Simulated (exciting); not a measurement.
## Electron–core-hole interaction in the Ti K spectrum of BaTiO3

Wanted: the near-edge spectrum and the bound core excitons at the Ti K edge of BaTiO3.

Method: X-ray absorption, core-level Bethe-Salpeter equation, exchange and statically screened direct term, Tamm-Dancoff, all-electron LAPW+lo PBEsol, in exciting sodium.

The database entry behind the starting cell differs from later determinations by our own check (c/a about 0.6 % short), so it need not match the best structure at ambient conditions.

### Step 1. Set-up

It takes space group P4mm (No. 99, tetragonal). Conventional cell: a = 4.000 Å, b = 4.000 Å, c = 4.018 Å, α = 90.00°, β = 90.00°, γ = 90.00°. Nearest to Ba lie 12 O at 2.79 to 2.88 Å. Ti has 6 O at 1.89 to 2.13 Å nearest. O has 2 Ti at 2.00 Å and 4 Ba at 2.79 to 2.88 Å nearest. O has 2 Ti at 1.89 to 2.13 Å and 4 Ba at 2.83 Å nearest. Farther neighbours and most contacts between anions are not listed.

As a file:

```xyz
5
Lattice="3.9998 0.0000 0.0000 0.0000 3.9998 0.0000 0.0000 0.0000 4.0180" Properties=species:S:1:pos:R:3 pbc="T T T"
Ba    0.0000    0.0000    0.0000
Ti    1.9999    1.9999    1.9688
O     0.0000    1.9999    2.0773
O     1.9999    0.0000    2.0773
O     1.9999    1.9999    0.0763
```

Differences between curves are given as r.m.s. difference over r.m.s. height.

### Step 2. Ground state

The species files are the program's own, with muffin-tin radii set in the input.

File input.xml:

```
<input>
  <title>BaTiO3</title>
  <structure speciespath="." autormt="false" epslat="1.0e-5">
    <crystal>
      <basevect>7.5585265519 0.0000000000 0.0000000000</basevect>
      <basevect>0.0000000000 7.5585265519 0.0000000000</basevect>
      <basevect>0.0000000000 0.0000000000 7.5929195674</basevect>
    </crystal>
    <species speciesfile="Ba.xml" rmt="2.212">
      <atom coord="0.0000000000 0.0000000000 0.0000000000"/>
    </species>
    <species speciesfile="Ti.xml" rmt="2.011">
      <atom coord="0.5000000000 0.5000000000 0.4900000000"/>
    </species>
    <species speciesfile="O.xml" rmt="1.458">
      <atom coord="0.0000000000 0.5000000000 0.5170000000"/>
      <atom coord="0.5000000000 0.0000000000 0.5170000000"/>
      <atom coord="0.5000000000 0.5000000000 0.0190000000"/>
    </species>
  </structure>
  <groundstate do="fromscratch" xctype="GGA_PBE_SOL" ngridk="4 4 4" rgkmax="7" gmaxvr="14" nempty="8" swidth="0.001" maxscl="100" epsengy="1e-5"/>
</input>
```

Started as:

```bash
$ OMP_NUM_THREADS=1 mpirun -n 4 exciting
```

Numbers of over 12 decimals in the logs are rounded to 6 here.

What it wrote:

```text
EXCITING SODIUM started
********************************************************************************
* Ground-state run starting from atomic densities                              *
********************************************************************************
+ Starting initialization                                                      +
[... lattice and species ...]
 Spin treatment                             :    spin-unpolarised
 Number of Bravais lattice symmetries       :      16
[...]
valence-band maximum at   18      0.5000  0.5000  0.5000
     conduction-band minimum at    1      0.0000  0.0000  0.0000
+ Self-consistent loop stopped                                                 +
 STATE.OUT is written
********************************************************************************
* Groundstate module stopped                                                   *
********************************************************************************
 Total time spent (seconds)                 :       172.42
| EXCITING SODIUM stopped                                                      =
[key lines of the parts left out:]
Total energy                               :     -9214.47073151
Fermi energy                               :         0.31332710
```

It took 2.9 min on 4 MPI ranks of Arm Neoverse V1, shared host.

The mesh shows a gap of 1.78 eV. Core levels (Dirac, from the valence top):

```tsv
atom	level	energy (eV)
Ti	1s1/2	-4856.0
Ti	2s1/2	-530.6
Ti	2p1/2	-442.1
Ti	2p3/2	-436.3
```

### Step 3. A richer basis for the empty states

Each species file gets more local orbitals, built from u and its energy derivative at 0.15 Ha and u at 0.9 Ha.

input.xml is that of step 2.

File SPECIES.xml, added lines:

```
<lo l="L">  <!-- L = 0, 1, 2, and 3 from Cs on -->
  <wf matchingOrder="0" trialEnergy="0.1500" searchE="false"/>
  <wf matchingOrder="1" trialEnergy="0.1500" searchE="false"/>
  <wf matchingOrder="0" trialEnergy="0.9000" searchE="false"/>
</lo>
```

Started as:

```bash
$ OMP_NUM_THREADS=1 mpirun -n 4 exciting
```

What it wrote:

```text
EXCITING SODIUM started
********************************************************************************
* Ground-state run starting from atomic densities                              *
********************************************************************************
+ Starting initialization                                                      +
[... lattice and species ...]
 Spin treatment                             :    spin-unpolarised
 Number of Bravais lattice symmetries       :      16
[...]
valence-band maximum at   18      0.5000  0.5000  0.5000
     conduction-band minimum at    1      0.0000  0.0000  0.0000
+ Self-consistent loop stopped                                                 +
 STATE.OUT is written
********************************************************************************
* Groundstate module stopped                                                   *
********************************************************************************
 Total time spent (seconds)                 :       175.10
| EXCITING SODIUM stopped                                                      =
[key lines of the parts left out:]
Total energy                               :     -9214.47213477
Fermi energy                               :         0.31385822
```

The job ended after 3 min (4 MPI ranks).

Against the first ground state the total energy moves by -8 meV an atom and the gap by 0.00 eV.

### Step 4. Screening, kernels and BSE for Ti atom 2

The absorber has 1 O at 1.89 Å, 4 O at 2.00 Å and 1 O at 2.13 Å (distorted octahedral, site symmetry 4mm).

input.xml, as its differences from that of step 3:

```diff
@@ -20,3 +20,20 @@
   </structure>
-  <groundstate do="fromscratch" xctype="GGA_PBE_SOL" ngridk="4 4 4" rgkmax="7" gmaxvr="14" nempty="8" swidth="0.001" maxscl="100" epsengy="1e-5"/>
+  <groundstate do="skip" xctype="GGA_PBE_SOL" ngridk="4 4 4" rgkmax="7" gmaxvr="14" nempty="8" swidth="0.001" maxscl="100" epsengy="1e-5"/>
+  <xs xstype="BSE" ngridk="4 4 3" ngridq="4 4 3" vkloff="0.097 0.273 0.493" rgkmax="7" nempty="45" gqmax="3" lmaxapwwf="5" lmaxemat="2" broad="0.01727" tevout="true">
+    <energywindow intv="178.078 179.695" points="439"/>
+    <screening screentype="full" nempty="65"/>
+    <BSE xas="true" xasspecies="2" xasatom="1" xasedge="K" bsetype="singlet" nstlxas="1 41"/>
+    <qpointset>
+      <qpoint>0 0 0</qpoint>
+    </qpointset>
+    <plan>
+      <doonly task="xsgeneigvec"/>
+      <doonly task="writepmatxs"/>
+      <doonly task="scrgeneigvec"/>
+      <doonly task="scrwritepmat"/>
+      <doonly task="screen"/>
+      <doonly task="scrcoulint"/>
+      <doonly task="exccoulint"/>
+    </plan>
+  </xs>
 </input>
```

File input.xml for the last start (plan only):

```
  <plan>
    <doonly task="bse"/>
  </plan>
```

Started as:

```bash
$ OMP_NUM_THREADS=1 mpirun -n 4 exciting
$ OMP_NUM_THREADS=4 exciting
```

What it wrote:

```text
| EXCITING SODIUM started for task xsgeneigvec ( 301)                          =
One-shot GS runs for BSE calculations
One-shot GS runs for k+qmt/2 grids
Info(xsgeneigvec): Generating eigenvectors for Q-point      1
Info(xsgeneigvec): Generation of eigenvectors finished
| EXCITING SODIUM started for task writepmatxs ( 320)                          =
Info(writepmatxs): Momentum matrix elements finished
| EXCITING SODIUM started for task scrgeneigvec ( 401)                         =
One-shot GS runs for BSE calculations
One-shot GS runs for k+qmt/2 grids
[...]
Info(setup_bse_block): Setting up RR part of hamiltonian
Info(setup_bse_block): Singlet spin state
Info(bse): Diagonalizing RR Hamiltonian (TDA)
Info(bse): Invoking Lapack routine ZHEEVR
      3936 eigen solutions found in the interval:
         i1=       1 i2=    3936
Info(bse): Writing excition energies and oscillator strengths to text file.
Info(makespectrum_dist): Making spectrum using formula for coupling with time reversed AR basis.
Info(makespectrum_dist): Using formalism for vanishing momentum transfer.
Info(writederived): Writing quantities derived from the macroscopic dielectric function.
Info(bselauncher): Spectrum finished for iqmt=  1
Info(bselauncher): All done for BSE type singlet
```

Run time: 26 min. Hardware: 4 MPI ranks.

Wall time by task: xsgeneigvec 22 s, writepmatxs 10 s, scrgeneigvec 19 s, scrwritepmat 6.5 s, screen 6.8 min, scrcoulint 8.3 min, exccoulint 9.3 min, bse 36 s.

The Ti K spectrum of Ti atom 2 (energy from the Kohn–Sham onset, core level to the lowest empty state found on the meshes used, 4857.74 eV; the ground-state mesh sets it, and the shifted mesh has its lowest transition 0.14 eV above it; Im ε scaled to the maximum of the singlet run; cut below the end of the band set):

```tsv
E (eV)	isotropic	ε ⊥ c	ε ∥ c
-2.5	0.01	0.01	0.01
-2.0	0.01	0.01	0.02
-1.5	0.02	0.01	0.03
-1.0	0.03	0.01	0.06
-0.5	0.02	0.01	0.03
0.0	0.02	0.02	0.02
0.5	0.02	0.02	0.02
1.0	0.03	0.02	0.03
1.5	0.03	0.03	0.04
2.0	0.05	0.04	0.07
2.5	0.08	0.06	0.12
3.0	0.10	0.08	0.14
3.5	0.09	0.09	0.09
4.0	0.08	0.09	0.07
4.5	0.08	0.09	0.06
5.0	0.07	0.07	0.06
5.5	0.07	0.07	0.07
6.0	0.07	0.07	0.06
6.5	0.07	0.08	0.06
7.0	0.07	0.07	0.06
7.5	0.07	0.08	0.07
8.0	0.09	0.09	0.09
8.5	0.10	0.10	0.11
9.0	0.10	0.09	0.10
9.5	0.10	0.09	0.10
10.0	0.12	0.12	0.13
10.5	0.18	0.16	0.21
11.0	0.21	0.20	0.22
11.5	0.22	0.22	0.22
12.0	0.26	0.25	0.27
12.5	0.31	0.28	0.38
13.0	0.42	0.39	0.49
13.5	0.69	0.69	0.69
14.0	0.98	1.00	0.95
14.5	0.95	0.98	0.89
15.0	0.88	0.93	0.80
15.5	0.72	0.72	0.72
16.0	0.55	0.53	0.58
16.5	0.40	0.38	0.43
17.0	0.35	0.34	0.36
17.5	0.41	0.43	0.37
18.0	0.49	0.53	0.39
18.5	0.52	0.58	0.42
19.0	0.39	0.41	0.36
19.5	0.31	0.31	0.31
20.0	0.32	0.28	0.41
20.5	0.30	0.26	0.38
21.0	0.38	0.37	0.40
21.5	0.46	0.47	0.44
22.0	0.50	0.53	0.43
22.5	0.46	0.50	0.36
23.0	0.44	0.50	0.32
23.5	0.39	0.43	0.29
24.0	0.42	0.48	0.31
24.5	0.43	0.46	0.38
25.0	0.48	0.44	0.55
25.5	0.46	0.40	0.58
26.0	0.36	0.33	0.44
26.5	0.33	0.29	0.42
```

Maxima (height): 14.2 eV (1.00), 18.4 eV (0.53), 19.9 eV (0.32), 22.0 eV (0.50) and 25.2 eV (0.50).

The Hamiltonian has 3936 rows. The lowest groups of eigenvalues and the brightest ones, on the scale above (the program counts from the shifted mesh's onset, 0.14 eV higher). Core spinors bring spin-forbidden partners, so dark means forbidden by spin or by symmetry, and the shifted mesh splits states that symmetry would keep together:

```tsv
energy (eV)	states within 10 meV	relative strength
-3.106	2	dark
-3.057	4	0.0032
-1.149	2	1.1e-4
-1.048	2	0.18
-0.234	2	dark
-0.209	2	dark
13.606	2	0.76
13.797	4	1.00
13.822	2	0.75
14.097	4	0.51
14.120	4	0.49
19.990	2	0.48
23.831	4	0.47
```

### Step 5. Independent particles

input.xml, as its differences from that of step 4:

```diff
@@ -24,3 +24,3 @@
     <screening screentype="full" nempty="65"/>
-    <BSE xas="true" xasspecies="2" xasatom="1" xasedge="K" bsetype="singlet" nstlxas="1 41"/>
+    <BSE xas="true" xasspecies="2" xasatom="1" xasedge="K" bsetype="IP" nstlxas="1 41"/>
     <qpointset>
@@ -29,9 +29,3 @@
     <plan>
-      <doonly task="xsgeneigvec"/>
-      <doonly task="writepmatxs"/>
-      <doonly task="scrgeneigvec"/>
-      <doonly task="scrwritepmat"/>
-      <doonly task="screen"/>
-      <doonly task="scrcoulint"/>
-      <doonly task="exccoulint"/>
+      <doonly task="bse"/>
     </plan>
```

Started as:

```bash
$ OMP_NUM_THREADS=4 exciting
```

What it wrote:

```text
| EXCITING SODIUM started for task bse ( 445)                                  =
Info(bselauncher): Init time:    1.431071
Info(bselauncher): Setting up and diagonalizing BSE Hamiltonian.
Info(bselauncher): Using momentum transfer vectors from list :   1 to  1
Info(bselauncher): Distributing qmt-points over   1 processes.
Info(bselauncher): BSE type: IP
Info(bselauncher): Momentum transfer list index: iqmt=  1
Info(bselauncher): Momentum transfer: vqmtl=   0.000   0.000   0.000
Info(bse): Inspecting occupations...
Info(setranges_modxs): Number of non-reduced k-points:       48
[...]
highest unoccupied state:  66
  Opening gap with a scissor of:      0.000/H      0.000/eV
Info(select_transitions): Number of participating transitions:    3936
Info(bse): Selecting transitions...
Info(bse):bsegap (eV):  4857.885084
Info(bse): IP requested, nothing much to do
Info(bse): Writing excition energies and oscillator strengths to text file.
Info(makespectrum_dist): Making spectrum using formula for coupling with time reversed AR basis.
Info(makespectrum_dist): Using formalism for vanishing momentum transfer.
Info(writederived): Writing quantities derived from the macroscopic dielectric function.
Info(bselauncher): Spectrum finished for iqmt=  1
Info(bselauncher): All done for BSE type IP
```

The job ended after 3 s (4 threads).

Maxima (height): 3.7 eV (0.11), 15.7 eV (0.92), 19.0 eV (0.58), 22.5 eV (0.49) and 25.7 eV (0.54). Against the singlet run the r.m.s. difference is 36 %. Moving the earlier curve by +1.0 eV leaves 12 %. The highest maximum lies at 15.7 eV (0.92), against 14.2 eV (1.00).

### Step 6. Exchange alone

input.xml, as its differences from that of step 5:

```diff
@@ -24,3 +24,3 @@
     <screening screentype="full" nempty="65"/>
-    <BSE xas="true" xasspecies="2" xasatom="1" xasedge="K" bsetype="IP" nstlxas="1 41"/>
+    <BSE xas="true" xasspecies="2" xasatom="1" xasedge="K" bsetype="RPA" nstlxas="1 41"/>
     <qpointset>
```

Started as:

```bash
$ OMP_NUM_THREADS=4 exciting
```

What it wrote:

```text
| EXCITING SODIUM started for task bse ( 445)                                  =
Info(bselauncher): Init time:    1.432082
Info(bselauncher): Setting up and diagonalizing BSE Hamiltonian.
Info(bselauncher): Using momentum transfer vectors from list :   1 to  1
Info(bselauncher): Distributing qmt-points over   1 processes.
Info(bselauncher): BSE type: RPA
Info(bselauncher): Momentum transfer list index: iqmt=  1
Info(bselauncher): Momentum transfer: vqmtl=   0.000   0.000   0.000
Info(bse): Inspecting occupations...
Info(setranges_modxs): Number of non-reduced k-points:       48
[...]
Info(setup_bse_block): Setting up RR part of hamiltonian
Info(setup_bse_block): Using RPA approximation
Info(bse): Diagonalizing RR Hamiltonian (TDA)
Info(bse): Invoking Lapack routine ZHEEVR
      3936 eigen solutions found in the interval:
         i1=       1 i2=    3936
Info(bse): Writing excition energies and oscillator strengths to text file.
Info(makespectrum_dist): Making spectrum using formula for coupling with time reversed AR basis.
Info(makespectrum_dist): Using formalism for vanishing momentum transfer.
Info(writederived): Writing quantities derived from the macroscopic dielectric function.
Info(bselauncher): Spectrum finished for iqmt=  1
Info(bselauncher): All done for BSE type RPA
```

Wall time 36 s (4 threads).

Maxima (height): 3.7 eV (0.11), 15.7 eV (0.92), 19.0 eV (0.58), 22.5 eV (0.49) and 25.7 eV (0.54). The spectrum is that of the independent-particle run within 1 %.

### Step 7. Direct term alone

input.xml, as its differences from that of step 6:

```diff
@@ -24,3 +24,3 @@
     <screening screentype="full" nempty="65"/>
-    <BSE xas="true" xasspecies="2" xasatom="1" xasedge="K" bsetype="RPA" nstlxas="1 41"/>
+    <BSE xas="true" xasspecies="2" xasatom="1" xasedge="K" bsetype="triplet" nstlxas="1 41"/>
     <qpointset>
```

Started as:

```bash
$ OMP_NUM_THREADS=4 exciting
```

What it wrote:

```text
| EXCITING SODIUM started for task bse ( 445)                                  =
Info(bselauncher): Init time:    1.447924
Info(bselauncher): Setting up and diagonalizing BSE Hamiltonian.
Info(bselauncher): Using momentum transfer vectors from list :   1 to  1
Info(bselauncher): Distributing qmt-points over   1 processes.
Info(bselauncher): BSE type: triplet
Info(bselauncher): Momentum transfer list index: iqmt=  1
Info(bselauncher): Momentum transfer: vqmtl=   0.000   0.000   0.000
Info(bse): Inspecting occupations...
[...]
Info(setup_bse_block): Setting up RR part of hamiltonian
Info(setup_bse_block): Triplet spin state
Info(bse): Diagonalizing RR Hamiltonian (TDA)
Info(bse): Invoking Lapack routine ZHEEVR
      3936 eigen solutions found in the interval:
         i1=       1 i2=    3936
Info(bse): Writing excition energies and oscillator strengths to text file.
Info(makespectrum_dist): Making spectrum using formula for coupling with time reversed AR basis.
Info(makespectrum_dist): Using formalism for vanishing momentum transfer.
Info(writederived): Writing quantities derived from the macroscopic dielectric function.
Info(bselauncher): Spectrum finished for iqmt=  1
Info(bselauncher): All done for BSE type triplet
```

It took 36 s on 4 threads.

Maxima (height): 14.2 eV (1.00), 18.4 eV (0.53), 19.9 eV (0.32), 22.0 eV (0.50) and 25.2 eV (0.50). The spectrum is that of the singlet run within 1 %.

### Step 8. Broadening

Changed against the first singlet run: half width (eV) from 0.47 to 0.12.

input.xml, as its differences from that of step 7:

```diff
@@ -21,6 +21,6 @@
   <groundstate do="skip" xctype="GGA_PBE_SOL" ngridk="4 4 4" rgkmax="7" gmaxvr="14" nempty="8" swidth="0.001" maxscl="100" epsengy="1e-5"/>
-  <xs xstype="BSE" ngridk="4 4 3" ngridq="4 4 3" vkloff="0.097 0.273 0.493" rgkmax="7" nempty="45" gqmax="3" lmaxapwwf="5" lmaxemat="2" broad="0.01727" tevout="true">
-    <energywindow intv="178.078 179.695" points="439"/>
+  <xs xstype="BSE" ngridk="4 4 3" ngridq="4 4 3" vkloff="0.097 0.273 0.493" rgkmax="7" nempty="45" gqmax="3" lmaxapwwf="5" lmaxemat="2" broad="0.00441" tevout="true">
+    <energywindow intv="178.078 179.695" points="1099"/>
     <screening screentype="full" nempty="65"/>
-    <BSE xas="true" xasspecies="2" xasatom="1" xasedge="K" bsetype="triplet" nstlxas="1 41"/>
+    <BSE xas="true" xasspecies="2" xasatom="1" xasedge="K" bsetype="singlet" nstlxas="1 41"/>
     <qpointset>
```

Started as:

```bash
$ OMP_NUM_THREADS=4 exciting
```

What it wrote:

```text
| EXCITING SODIUM started for task bse ( 445)                                  =
Info(bselauncher): Init time:    1.448467
Info(bselauncher): Setting up and diagonalizing BSE Hamiltonian.
Info(bselauncher): Using momentum transfer vectors from list :   1 to  1
Info(bselauncher): Distributing qmt-points over   1 processes.
Info(bselauncher): BSE type: singlet
Info(bselauncher): Momentum transfer list index: iqmt=  1
Info(bselauncher): Momentum transfer: vqmtl=   0.000   0.000   0.000
Info(bse): Inspecting occupations...
[...]
Info(setup_bse_block): Setting up RR part of hamiltonian
Info(setup_bse_block): Singlet spin state
Info(bse): Diagonalizing RR Hamiltonian (TDA)
Info(bse): Invoking Lapack routine ZHEEVR
      3936 eigen solutions found in the interval:
         i1=       1 i2=    3936
Info(bse): Writing excition energies and oscillator strengths to text file.
Info(makespectrum_dist): Making spectrum using formula for coupling with time reversed AR basis.
Info(makespectrum_dist): Using formalism for vanishing momentum transfer.
Info(writederived): Writing quantities derived from the macroscopic dielectric function.
Info(bselauncher): Spectrum finished for iqmt=  1
Info(bselauncher): All done for BSE type singlet
```

Elapsed: 38 s, on 4 threads.

The spectrum differs from the singlet run by 26 % r.m.s. The highest maximum lies at 13.9 eV (1.52), against 14.2 eV (1.00). Only the width of each line changes; the area stays. A table step wider than the lines misses their tops.

```tsv
E (eV)	first run	this run
-2.0	0.01	0.00
-1.0	0.03	0.06
0.0	0.02	0.01
1.0	0.03	0.02
2.0	0.05	0.03
3.0	0.10	0.14
4.0	0.08	0.08
5.0	0.07	0.05
6.0	0.07	0.06
7.0	0.07	0.04
8.0	0.09	0.07
9.0	0.10	0.09
10.0	0.12	0.06
11.0	0.21	0.21
12.0	0.26	0.23
13.0	0.42	0.32
14.0	0.98	1.33
15.0	0.88	1.24
16.0	0.55	0.61
17.0	0.35	0.24
18.0	0.49	0.60
19.0	0.39	0.32
20.0	0.32	0.41
21.0	0.38	0.38
22.0	0.50	0.66
23.0	0.44	0.57
24.0	0.42	0.51
25.0	0.48	0.53
26.0	0.36	0.34
```

(Part 1 of 2 ends here.)

[Banner, clock and machine lines of the logs are left out without a mark of their own.]

[Logs are printed without paths, hosts, clocks, repeated set-up lines and the standing remarks that a program may print on its own settings, such as how far it seeks lower states.]

[Hosts, paths, dates, database ids (printed as entryN), source tags and the programs' standing remarks are cut or masked in the printed files.]
